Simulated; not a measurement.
# Preparing AlPO4 (P3_121) as a host crystal

Aim: the runs on the perfect crystal AlPO4 (P3_121) that a defect calculation needs first.

Calculated with an electronic-structure code; plane-wave PAW DFT, LDA; single point of the host's primitive cell on a dense mesh, in the first sound run; inputs show where later runs differ.

This is a report of a sequence of runs, with most program output left out.

## 1. Set-up

The structure is trigonal, space group P3_121 (No. 152). Conventional cell: a = 4.886 Å, b = 4.886 Å, c = 10.848 Å, α = 90.00°, β = 90.00°, γ = 120.00°. Nearest to Al lie 4 O at 1.73 to 1.74 Å. P has 4 O at 1.53 Å nearest. Nearest to O lie 1 P at 1.53 Å and 1 Al at 1.74 Å. Nearest to O lie 1 P at 1.53 Å and 1 Al at 1.73 Å. Farther neighbours and most contacts between anions are not listed.

## 2. Primitive cell on a dense mesh

A dense mesh gives the host's converged energy, against which the supercell's sampling is tested.

File dense/input.yaml:

```yaml
crystal:
  lattice:
    - [4.8855066496, 2.85e-08, 0.0]
    - [-2.4427533495, 4.2309728546, 0.0]
    - [0.0, 0.0, 10.8476366145]
  atoms:
    - { symbol: Al, position: [0.4614572625, 0.0, 0.3333333333] }
    - { symbol: Al, position: [0.0, 0.4614572625, 0.6666666667] }
    - { symbol: Al, position: [0.5385427375, 0.5385427375, 0.0] }
    - { symbol: P, position: [0.4605629461, 0.0, 0.8333333333] }
    - { symbol: P, position: [0.0, 0.4605629461, 0.1666666667] }
    - { symbol: P, position: [0.5394370539, 0.5394370539, 0.5] }
    - { symbol: O, position: [0.2663205625, 0.4109556809, 0.1197085146] }
    - { symbol: O, position: [0.5890443191, 0.8553648816, 0.4530418479] }
    - { symbol: O, position: [0.1446351184, 0.7336794375, 0.7863751813] }
    - { symbol: O, position: [0.8553648816, 0.5890443191, 0.5469581521] }
    - { symbol: O, position: [0.7336794375, 0.1446351184, 0.2136248187] }
    - { symbol: O, position: [0.4109556809, 0.2663205625, 0.8802914854] }
    - { symbol: O, position: [0.4149921099, 0.3010531199, 0.3942738334] }
    - { symbol: O, position: [0.6989468801, 0.11393899, 0.7276071667] }
    - { symbol: O, position: [0.88606101, 0.5850078901, 0.0609405] }
    - { symbol: O, position: [0.11393899, 0.6989468801, 0.2723928333] }
    - { symbol: O, position: [0.5850078901, 0.88606101, 0.9390595] }
    - { symbol: O, position: [0.3010531199, 0.4149921099, 0.6057261666] }
basis:
  ecutwfc: 420
  xc_grid: 2
hamiltonian:
  xc: lda
kpoints:
  mp_grid: { grid: [7, 7, 3] }
scf:
  occupations: { method: fermi_dirac, width: 0.01 }
  max_iter: 80
```

On the command line:

```bash
dft run input.yaml --threads 4 --pin off --max-ram 7536MiB --backend cpu --events-out ev --progress --plain --runs-dir out
```

Wall time 5.5 s (4 threads of Intel Xeon Platinum 8259CL at 2.50GHz (Skylake/Cascade Lake), shared host); peak memory 0.73 GiB.

## 3. Self-consistent run

This step: plane-wave PAW DFT, LDA; single point of the defect-free supercell, a test of its k-points.

System of this step: AlPO4 (P3_121). The cell holds 54 atoms: 9 Al, 9 P and 36 O. Cell: a = 8.462 Å, b = 8.462 Å, c = 10.848 Å, α = 90.0°, β = 90.0°, γ = 120.0°.

File pristine.sampling/input.yaml:

```yaml
crystal:
  lattice:
    - [7.3282599497, 4.2309729117, 0.0]
    - [-7.3282599991, 4.2309728261, 0.0]
    - [0.0, 0.0, 10.8476366145]
  atoms:
    - { symbol: Al, position: [0.1538190875, 0.8461809125, 0.3333333333] }
    - { symbol: Al, position: [0.4871524208, 0.5128475792, 0.3333333333] }
    - { symbol: Al, position: [0.8204857542, 0.1795142458, 0.3333333333] }
    - { symbol: Al, position: [0.1538190875, 0.307638175, 0.6666666667] }
    - { symbol: Al, position: [0.4871524208, 0.9743048417, 0.6666666667] }
    - { symbol: Al, position: [0.8204857542, 0.6409715083, 0.6666666667] }
    - { symbol: Al, position: [0.0256951583, 0.5128475792, 0.0] }
    - { symbol: Al, position: [0.3590284917, 0.1795142458, 0.0] }
[... 42 atom lines left out ...]
    - { symbol: O, position: [0.8236896333, 0.0623713767, 0.9390595] }
    - { symbol: O, position: [0.2386817432, 0.1763103667, 0.6057261666] }
    - { symbol: O, position: [0.5720150766, 0.8429770333, 0.6057261666] }
    - { symbol: O, position: [0.9053484099, 0.5096437, 0.6057261666] }
basis:
  ecutwfc: 420
  xc_grid: 2
hamiltonian:
  xc: lda
kpoints:
  mp_grid: { grid: [1, 1, 1] }
scf:
  occupations: { method: fermi_dirac, width: 0.01 }
  max_iter: 80
```

Wall time 2.7 s (4 threads); peak memory 0.73 GiB; 9 s of CPU time.

This step gave:

```yaml
energy_over_dense_mesh: 6.37e-4 eV/atom
```

## 4. Defect free supercell relaxed from its symmetric sites

This cell, the one that will hold the defects, is built from the relaxed host. Its coarser k-points can move the atoms a little, so it is relaxed from the symmetric sites, as the reference for the test of stability.

This step: plane-wave PAW DFT, LDA; relaxation of the defect-free supercell from its symmetric sites.

pristine.symmetric/input.yaml, as its differences from pristine.sampling/input.yaml of step 3:

```diff
@@ -70 +70,12 @@
   max_iter: 80
+output:
+  forces: true
+relax:
+  f_tol: 0.01
+  max_steps: 60
+  escape_saddle: false
+checkpoint:
+  write: "../pristine.symmetric.run"
+  compress: false
+  write_wavefunctions: false
+  write_every: 100000
```

Run time: 9.8 s. Hardware: 4 threads; peak memory 0.76 GiB.

No atom moved by 0.005 Å in the relaxation.

## 5. Defect free supercell relaxed from displaced atoms

This step: plane-wave PAW DFT, LDA; relaxation of the defect-free supercell from random displacements, a test of the host's stability.

pristine.rattled/input.yaml, as its differences from pristine.symmetric/input.yaml of step 4:

```diff
@@ -74,6 +74,6 @@
   f_tol: 0.01
-  max_steps: 60
-  escape_saddle: false
+  max_steps: 120
+  random_displacement: { amplitude: 0.08, seed: 57 }
 checkpoint:
-  write: "../pristine.symmetric.run"
+  write: "../pristine.rattled.run"
   compress: false
```

The job ended after 11 s (4 threads; peak memory 0.75 GiB; 38 s of CPU time).

Step by step:

| step | energy less that of the first step (eV) | largest force component (eV/Å) |
| --- | --- | --- |
| 1 | 0.0000 | 7.6091 |
| 2 | -3.0937 | 4.4130 |
| 3 | -5.3512 | 0.0740 |
| 4 | -5.3569 | 0.0027 |
| 5 | -5.3569 | 0.0027 |

The relaxation ends 99 meV an atom lower than the displaced start, with a largest force component of 0.0027 eV/Å.

## 6. Summary of results

```yaml
supercell_relaxed_in_its_symmetry_less_the_displaced_and_relaxed_one: 0.000 eV
energy_an_atom_at_the_zone_centre_alone_less_that_on_the_dense_mesh: 0.001 eV
```

Step 5: The energy fell by 5.357 eV from the randomly displaced start; against the sites as typed, O20 ends farthest off, by 0.01 Å, once the mean shift is taken out. The displaced cell ends within 0.01 eV of the symmetric one relaxed in its symmetry, so no lower structure shows in this supercell. All at zero temperature.

[Logs are printed without paths, hosts, clocks, repeated set-up lines and the standing remarks that a program may print on its own settings, such as how far it seeks lower states.]

[Hosts, paths, dates, database ids (printed as entryN), source tags and the programs' standing remarks are cut or masked in the printed files.]

[Runs of the host that timed out are not shown.]

[For some hosts the program warned that the k-mesh of the response run may be too coarse for force constants and the static dielectric constant; such warnings are not always shown.]
